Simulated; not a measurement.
**B2Ru (Pmmn): phonon-mediated transition temperature**

What Tc do the phonons of B2Ru (Pmmn) give, and how does it depend on μ*? The cell shown first is a relaxed one, from steps not shown here.

Main program and level: unnamed code; DFT PBEsol, scalar-relativistic, plane waves, PAW; PAW set soft_1.

The experiments to compare with:

“Possible multigap Type-I superconductivity in the layered Boride RuB2” (2017, arxiv:1709.06954) reports for RuB2, by SQUID dc magnetic susceptibility at 10 Oe (arc-melted polycrystal): superconducting transition temperature (Tc from peak in d(chi)/dT) 1.5 K.

### 1. The cell after earlier relaxation steps

Symmetry: Pmmn, No. 59, orthorhombic system. The conventional cell has a = 2.851 Å, b = 4.625 Å, c = 4.024 Å, α = 90.00°, β = 90.00°, γ = 90.00°. Nearest to B lie 3 B at 1.81 to 1.87 Å and 4 Ru at 2.16 to 2.26 Å. Nearest to Ru lie 8 B at 2.16 to 2.26 Å. Farther neighbours are not listed.

Structure file:

```cif
data_structure
_symmetry_space_group_name_H-M 'Pmmn:1'
_symmetry_Int_Tables_number 59
_cell_length_a 2.8506
_cell_length_b 4.6247
_cell_length_c 4.0243
_cell_angle_alpha 90.000
_cell_angle_beta 90.000
_cell_angle_gamma 90.000
_cell_volume 53.05
loop_
_atom_site_label
_atom_site_type_symbol
_atom_site_symmetry_multiplicity
_atom_site_Wyckoff_symbol
_atom_site_fract_x
_atom_site_fract_y
_atom_site_fract_z
_atom_site_occupancy
B1 B 4 e 0.00000 0.80401 0.36247 1
Ru1 Ru 2 a 0.00000 0.00000 0.84850 1
```

### 2. Coupling and resistivity: q 3×2×2, k 9×6×8, scattering 16×8×12

The run that gives the couplings also evaluates McMillan's and Allen and Dynes's formulas and, where asked, the Eliashberg equations, over a range of μ*.

Input file input.yaml:

```yaml
crystal:
  lattice:
    - [2.8505843836, 0.0, 0.0]
    - [0.0, 4.624694523, 0.0]
    - [0.0, 0.0, 4.0242994684]
  atoms:
    - { symbol: B, position: [0.0, 0.8040083405, 0.3624652217] }
    - { symbol: B, position: [0.0, 0.1959916595, 0.3624652217] }
    - { symbol: B, position: [0.5, 0.3040083405, 0.6375347783] }
    - { symbol: B, position: [0.5, 0.6959916595, 0.6375347783] }
    - { symbol: Ru, position: [0.0, 0.0, 0.8484987943] }
    - { symbol: Ru, position: [0.5, 0.5, 0.1515012057] }
kpoints:
  mp_grid: { grid: [9, 6, 8] }
hamiltonian:
  xc: pbesol
  pseudopotentials: { kind: paw, paw: { folder: soft_1 }, xc_functional: pbe }
scf:
  occupations: { method: methfessel_paxton, width: 0.2 }
output:
  eigenvalues: true
phonons:
  method: dfpt
  qmesh: [3, 2, 2]
  temperatures: { t_max: 1000, t_step: 50 }
  qpath:
    path:
      - [[0.0, 0.0, 0.0], [0.5, 0.0, 0.0], [0.5, 0.5, 0.0], [0.0, 0.5, 0.0], [0.0, 0.0, 0.0], [0.0, 0.0, 0.5], [0.5, 0.0, 0.5], [0.5, 0.5, 0.5], [0.0, 0.5, 0.5], [0.0, 0.0, 0.5]]
      - [[0.5, 0.0, 0.0], [0.5, 0.0, 0.5]]
    npoints: 6
  electrical_resistivity:
    mesh: [16, 8, 12]
    temperatures: [20.0, 50.0, 80.0, 100.0, 150.0, 200.0, 273.0, 300.0, 400.0, 500.0, 600.0, 800.0]
  superconductivity: { mesh: [16, 8, 12] }
```

Launch:

```console
$ dft run input.yaml --threads 16 --pin off --max-ram 92160MiB --backend cuda --events-out ev --progress --plain --runs-dir out --max-vram 78GiB
```

Numbers of over 12 decimals in the logs are rounded to 6 here.

Output:

```text
Warning: phonons: the dynamical matrix that this run interpolates holds no multipole term above the dipole-dipole one, and a site of this crystal is no centre of inversion, so its interpolated transverse optical and acoustic branches and sound speeds can stay off near Gamma, and the density of states and the thermodynamics with them. What a run solves at a wave vector of phonons.qpoints, Gamma apart, where the deck admits one, is free of this, and under fd what a larger phonons.supercell samples
Engine: dft, aarch64-unknown-linux-gnu
Pseudopotentials: kind: paw
Pseudopotential: B, paw, valence charge 3, recommended cutoff 420 eV (normal), soft_1/B.paw
Pseudopotential: Ru, paw, valence charge 16, recommended cutoff 420 eV (normal), soft_1/Ru.paw
Functional definition: PBEsol
  exchange = pbesol_x
  correlation = pbesol_c
[...]
Crystal: 6 atoms, lattice volume = 53.053 Å³
Basis set: ecut = 420 eV, 1043 PW (Γ), exchange–correlation on 40×64×54 points (8 copies of the dense FFT grid, shifted against one another)
Bands: 28, of which v1, the nominal top of the filled ones, is band 22 counted from 1 (21 counted from 0)
Symmetry: 8 space group operations
k-points: 100 of 432
Non-local potential: B, projectors of the file, l = 0: 2, l = 1: 2, l = 2: 1
Non-local potential: Ru, projectors of the file, l = 0: 3, l = 1: 2, l = 2: 2, l = 3: 1
PAW form: soft (Blöchl's): semilocal exchange-correlation on the pseudo side does not see the compensation charge
PAW frozen core: B, regenerated for the run's functional, and the local potential with it (the file was generated under x = pbe(κ = 0.804, μ = 0.219515), c = pbe(β = 0.066725))
PAW frozen core: Ru, regenerated for the run's functional, and the local potential with it (the file was generated under x = pbe(κ = 0.804, μ = 0.219515), c = pbe(β = 0.066725))
PAW one-centre angular grid: B, 110 points (default); XC on 64 Gauss nodes
PAW one-centre angular grid: Ru, 590 points (default); XC on 64 Gauss nodes
Initial density: superposition of atomic densities (chi_scale 0.1, normalization cell, long waves kept (reshape's long-wave potential 0.00 eV rms))
Initial wavefunctions: pseudopotential atomic-orbital guess
[...]
Functional: x = pbesol(κ = 0.804, μ = 0.123457), c = pbesol(β = 0.046)
SCF iter   1: F=—  HF=-12252.543147 eV  |F-HF|=—  |Δ(HF+E_count)|=         —  Δρ=2.01e-1  dr2=3.53e1  ethr=3.10e-3  ⟨swp⟩=5.0  Hψ=11086  notcnv=0
preconditioner: auto → Kerker (q_TF=auto, 2.645 Å⁻¹)  [metal: Δε(μ)=0.013 eV  Ē_g=9.079 eV  σ=0.200 eV  W_gap=0.06  n_scr=14 (ndim 8)  ℏωp=27.0 eV  f_vac=0.000  D(μ)=2.71/eV (n_scr^D=28)]
SCF iter   2: F=—  HF=-12247.284878 eV  |F-HF|=—  |Δ(HF+E_count)|=    5.26e0  S|Δr|=    0.00e0  Δρ=9.59e-2  dr2=8.55e0  ethr=3.10e-3  ⟨swp⟩=2.7  Hψ=6375  notcnv=0
[...]
SCF iter  11: F=-12245.683323 eV  HF=-12245.683323 eV  |F-HF|=1.82e-12  |Δ(HF+E_count)|=  1.82e-12  S|Δr|=    0.00e0  Δρ=5.75e-8  dr2=1.63e-12  ethr=1.00e-12  ⟨swp⟩=5.0  Hψ=11403  notcnv=0
SCF 1 converged in 11 iterations: F = -12245.683323 eV  dr2 = 1.63e-12
  greatest PAW one-centre occupation: 1.000 electrons in one spin orbital (limit 2), on the Ru atom at site 5 (counted from 0), in its partial waves of l = 0
[...]
iter 1 solved again at ethr=9.04e-8 eV; its pass at ethr=3.10e-3 eV (dr2=3.98e-5 eV) is discarded
SCF iter   1: F=—  HF=-12245.683215 eV  |F-HF|=—  |Δ(HF+E_count)|=         —  Δρ=6.33e-7  dr2=1.71e-10  ethr=9.04e-8  ⟨swp⟩=3.7  Hψ=19139  notcnv=0
eigensolver tolerance schedule: the retry pair's looser diagonalisation over-reported the residual by 232609.42 of it (diagonalisation noise at an unbounded share of the residual, at the tolerance the schedule requests for it); recorded, not acted on — ethr = c·dr2/N_el stays at c = 1.0e-1
preconditioner: auto → Kerker (q_TF=auto, 2.645 Å⁻¹)  [metal: Δε(μ)=0.003 eV  Ē_g=8.477 eV  σ=0.200 eV  W_gap=0.01  n_scr=14 (ndim 8)  ℏωp=27.0 eV  f_vac=0.000  D(μ)=1.44/eV (n_scr^D=10)]
SCF iter   2: F=—  HF=-12245.683323 eV  |F-HF|=—  |Δ(HF+E_count)|=   1.08e-4  S|Δr|=    0.00e0  Δρ=2.76e-7  dr2=3.01e-11  ethr=1.00e-12  ⟨swp⟩=3.8  Hψ=8023  notcnv=0
[...]
SCF 2 converged in 4 iterations: F = -12245.683323 eV  dr2 = 2.01e-12
[...]
SCF 3 converged in 11 iterations: F = -12245.683323 eV  dr2 = 1.58e-12
[...]
SCF converged after 11 iterations
[...]
mean free path at 50 K (of a tensor a third of its trace): 496 nm by what each carries, 372 by the Fermi surface alone
  Hall coefficient in a weak field at 50 K (a third of the trace): 2.808e-10 m³/C (as a tensor it moves by 12.4 % between the two finest meshes); by each state's relaxation time: 2.890e-10 m³/C; by a constant relaxation time: 3.435e-10 m³/C
  mean free path at 80 K (of a tensor a third of its trace): 93.0 nm by what each carries, 70.9 by the Fermi surface alone
  Hall coefficient in a weak field at 80 K (a third of the trace): 3.880e-10 m³/C (as a tensor it moves by 8.3 % between the two finest meshes); by each state's relaxation time: 3.303e-10 m³/C; by a constant relaxation time: 3.438e-10 m³/C
  mean free path at 100 K (of a tensor a third of its trace): 50.4 nm by what each carries, 39.5 by the Fermi surface alone
  Hall coefficient in a weak field at 100 K (a third of the trace): 4.314e-10 m³/C (as a tensor it moves by 7.2 % between the two finest meshes); by each state's relaxation time: 3.510e-10 m³/C; by a constant relaxation time: 3.437e-10 m³/C
  mean free path at 150 K (of a tensor a third of its trace): 21.6 nm by what each carries, 17.6 by the Fermi surface alone
  Hall coefficient in a weak field at 150 K (a third of the trace): 4.805e-10 m³/C (as a tensor it moves by 7.0 % between the two finest meshes); by each state's relaxation time: 3.835e-10 m³/C; by a constant relaxation time: 3.427e-10 m³/C
  mean free path at 200 K (of a tensor a third of its trace): 13.7 nm by what each carries, 11.2 by the Fermi surface alone
  Hall coefficient in a weak field at 200 K (a third of the trace): 5.028e-10 m³/C (as a tensor it moves by 7.0 % between the two finest meshes); by each state's relaxation time: 4.068e-10 m³/C; by a constant relaxation time: 3.409e-10 m³/C
  mean free path at 273 K (of a tensor a third of its trace): 8.98 nm by what each carries, 7.34 by the Fermi surface alone
  Hall coefficient in a weak field at 273 K (a third of the trace): 5.218e-10 m³/C (as a tensor it moves by 6.9 % between the two finest meshes); by each state's relaxation time: 4.307e-10 m³/C; by a constant relaxation time: 3.372e-10 m³/C
  mean free path at 300 K (of a tensor a third of its trace): 7.99 nm by what each carries, 6.52 by the Fermi surface alone
  Hall coefficient in a weak field at 300 K (a third of the trace): 5.264e-10 m³/C (as a tensor it moves by 6.8 % between the two finest meshes); by each state's relaxation time: 4.370e-10 m³/C; by a constant relaxation time: 3.356e-10 m³/C
  mean free path at 400 K (of a tensor a third of its trace): 5.74 nm by what each carries, 4.63 by the Fermi surface alone
  Hall coefficient in a weak field at 400 K (a third of the trace): 5.366e-10 m³/C (as a tensor it moves by 6.7 % between the two finest meshes); by each state's relaxation time: 4.521e-10 m³/C; by a constant relaxation time: 3.291e-10 m³/C
  mean free path at 500 K (of a tensor a third of its trace): 4.53 nm by what each carries, 3.62 by the Fermi surface alone
  Hall coefficient in a weak field at 500 K (a third of the trace): 5.408e-10 m³/C (as a tensor it moves by 6.5 % between the two finest meshes); by each state's relaxation time: 4.597e-10 m³/C; by a constant relaxation time: 3.219e-10 m³/C
  mean free path at 600 K (of a tensor a third of its trace): 3.77 nm by what each carries, 2.99 by the Fermi surface alone
  Hall coefficient in a weak field at 600 K (a third of the trace): 5.420e-10 m³/C (as a tensor it moves by 6.4 % between the two finest meshes); by each state's relaxation time: 4.637e-10 m³/C; by a constant relaxation time: 3.144e-10 m³/C
  mean free path at 800 K (of a tensor a third of its trace): 2.86 nm by what each carries, 2.23 by the Fermi surface alone
  Hall coefficient in a weak field at 800 K (a third of the trace): 5.398e-10 m³/C (as a tensor it moves by 6.4 % between the two finest meshes); by each state's relaxation time: 4.661e-10 m³/C; by a constant relaxation time: 2.992e-10 m³/C
  the resistivity times a path that all electrons share, by the Fermi surface of the deck's mesh alone (a third of the trace): 1.945e-15 Ω·m²
  not converged in the mesh (λ; λ_tr; the resistivity at 20 K by 85.78 %; the resistivity at 50 K by 149.26 %; the resistivity at 80 K by 134.49 %; the resistivity at 100 K by 128.76 %; the resistivity at 150 K by 124.74 %; the resistivity at 200 K by 124.01 %; the resistivity at 273 K by 123.35 %; the resistivity at 300 K by 122.91 %; the resistivity at 400 K by 120.72 %; the resistivity at 500 K by 118.05 %; the re [...]
  vibrations of 12 cells: unjudged by the run; compare a larger repeat
  the changes of the potential over all sites missed a rigid shift's by 0.00 % (the site terms' by 0.01 %)
  at the force constants' own smearing the fine mesh and the k-points of their solves give squared frequencies that differ by 6.0 % of the larger at the most, at (0, 0, 0)
--- Superconductivity: potentials and phonons of a 3×2×2 supercell ---
           mesh         λ    ħω_log (meV)  μ* declared at (meV)
        16×8×12    0.3890          30.370               44.336
          8×4×6    0.3552          30.382               44.443
  λ by the species' shares of the modes' patterns: B 0.1092, Ru 0.2798
  with the Fermi level up to 104.2 meV (the hardest mode) off, states and modes as they are: density of states 0.5297 to 0.7380 /eV of one spin and cell, λ 0.3157 to 0.4668
  transition temperature on the deck's mesh (K), isotropic and anisotropic, restricted to the Fermi surface (FSR) and over the full bandwidth (FBW), and the last with the density of states resolved in a narrower window:
        μ*   McMillan   Allen–Dynes      iso. FSR      iso. FBW    aniso. FSR    aniso. FBW  narrow window
      0.08      2.007         2.043         1.758         1.778         2.693         2.705          2.696
      0.10      1.258         1.278         1.074         1.095         1.848         1.872          1.855
      0.12      0.716         0.726         0.604         0.627         1.217         1.249          1.228
      0.13      0.515         0.523         0.436         0.458         0.971         1.005          0.984
      0.14      0.358         0.362         0.306         0.327         0.766         0.801          0.779
      0.16      0.149         0.151         0.135         0.152         0.458         0.493          0.472
      0.20      0.010         0.010    none_found    none_found         0.139         0.164          0.150
  none_found: no transition down to 0.1 K
  isotope coefficients −∂ln Tc/∂ln M under μ* = 0.13, the force constants as they are, of the isotropic transitions restricted to the Fermi surface and over the full bandwidth: B -0.118 and -0.121, Ru 0.331 and 0.333
  gaps at the Fermi level over the full bandwidth under μ* = 0.1, 0.468 K: 0.031 to 0.430 meV
  gaps at the Fermi level over the full bandwidth under μ* = 0.13, 0.251 K: -0.002 to 0.235 meV
  gaps at the Fermi level over the full bandwidth under μ* = 0.16, 0.123 K: -0.011 to 0.117 meV
  not converged in the mesh (λ, the transition temperature): between neighbouring meshes, the two finest first, λ moves by 8.70 % and the anisotropic transition temperature over the full bandwidth at μ* = 0.13 by 44.11 %; converged means that the two finest part by at most 2.00 % and 5.00 %
  vibrations of 12 cells: unjudged by the run; compare a larger repeat
  the changes of the potential over all sites missed a rigid shift's by 0.00 % (the site terms' by 0.01 %)
  at the force constants' own smearing the fine mesh and the k-points of their solves give squared frequencies that differ by 6.0 % of the larger at the most, at (0, 0, 0)
```

It took 78 s on 1 × NVIDIA GB200 with 16 threads of Arm Neoverse V2, shared host; peak memory 3 GiB; 9.7 min of CPU time.

Numbers from this step:

| Property | Result |
| --- | --- |
| volume per atom | 8.842 Å³/atom |
| metallic on mesh | yes |
| gap on the k-mesh | 0 eV |
| zero-point energy | 0.5341 eV/cell |
| share of imaginary modes in the plain interpolation between solved wavevectors | 0 |
| highest frequency, solved or plainly interpolated | 840.5 cm⁻¹ |
| Debye temperature (second moment) | 974 K |
| resistivity at 300 K | 30.26 μΩ cm, mean of the axes |
| coupling constant λ | 0.389 |
| density of states at the Fermi level | 0.6052 states/eV a spin and cell |
| log mean phonon energy ħω_log | 30.37 meV |
| transport coupling constant λ_tr | 0.3384, 0.4555, 0.4341 (xx, yy, zz) |
| Drude plasma energy | 3.388, 3.794, 3.432 eV (xx, yy, zz) |
| resistivity times mean free path | 22.28, 15.73, 20.33 × 10⁻¹⁶ Ω m² (xx, yy, zz) |
| second-moment phonon energy ħω₂ | 44.34 meV |

An empty cell: under 1 mK by a formula, or no transition down to the floor of the Eliashberg search. Transition temperatures:

```csv
μ*,McMillan Tc (K),Allen–Dynes Tc (K),isotropic Fermi-surface Tc (K),isotropic full bandwidth Tc (K),anisotropic Fermi-surface Tc (K),anisotropic full bandwidth Tc (K),anisotropic narrow window Tc (K)
0.08,2.01,2.04,1.76,1.78,2.69,2.71,2.7
0.1,1.26,1.28,1.07,1.1,1.85,1.87,1.86
0.12,0.716,0.726,0.604,0.627,1.22,1.25,1.23
0.13,0.515,0.523,0.436,0.458,0.971,1.01,0.984
0.14,0.358,0.362,0.306,0.327,0.766,0.801,0.779
0.16,0.149,0.151,0.135,0.152,0.458,0.493,0.472
0.2,0.0103,0.0104,-,-,0.139,0.164,0.15
```

[end of part 1 of 2]

[Logs are printed without paths, hosts, clocks, repeated set-up lines and the standing remarks that a program may print on its own settings, such as how far it seeks lower states.]

[Hosts, paths, dates, database ids (printed as entryN), source tags and the programs' standing remarks are cut or masked in the printed files.]
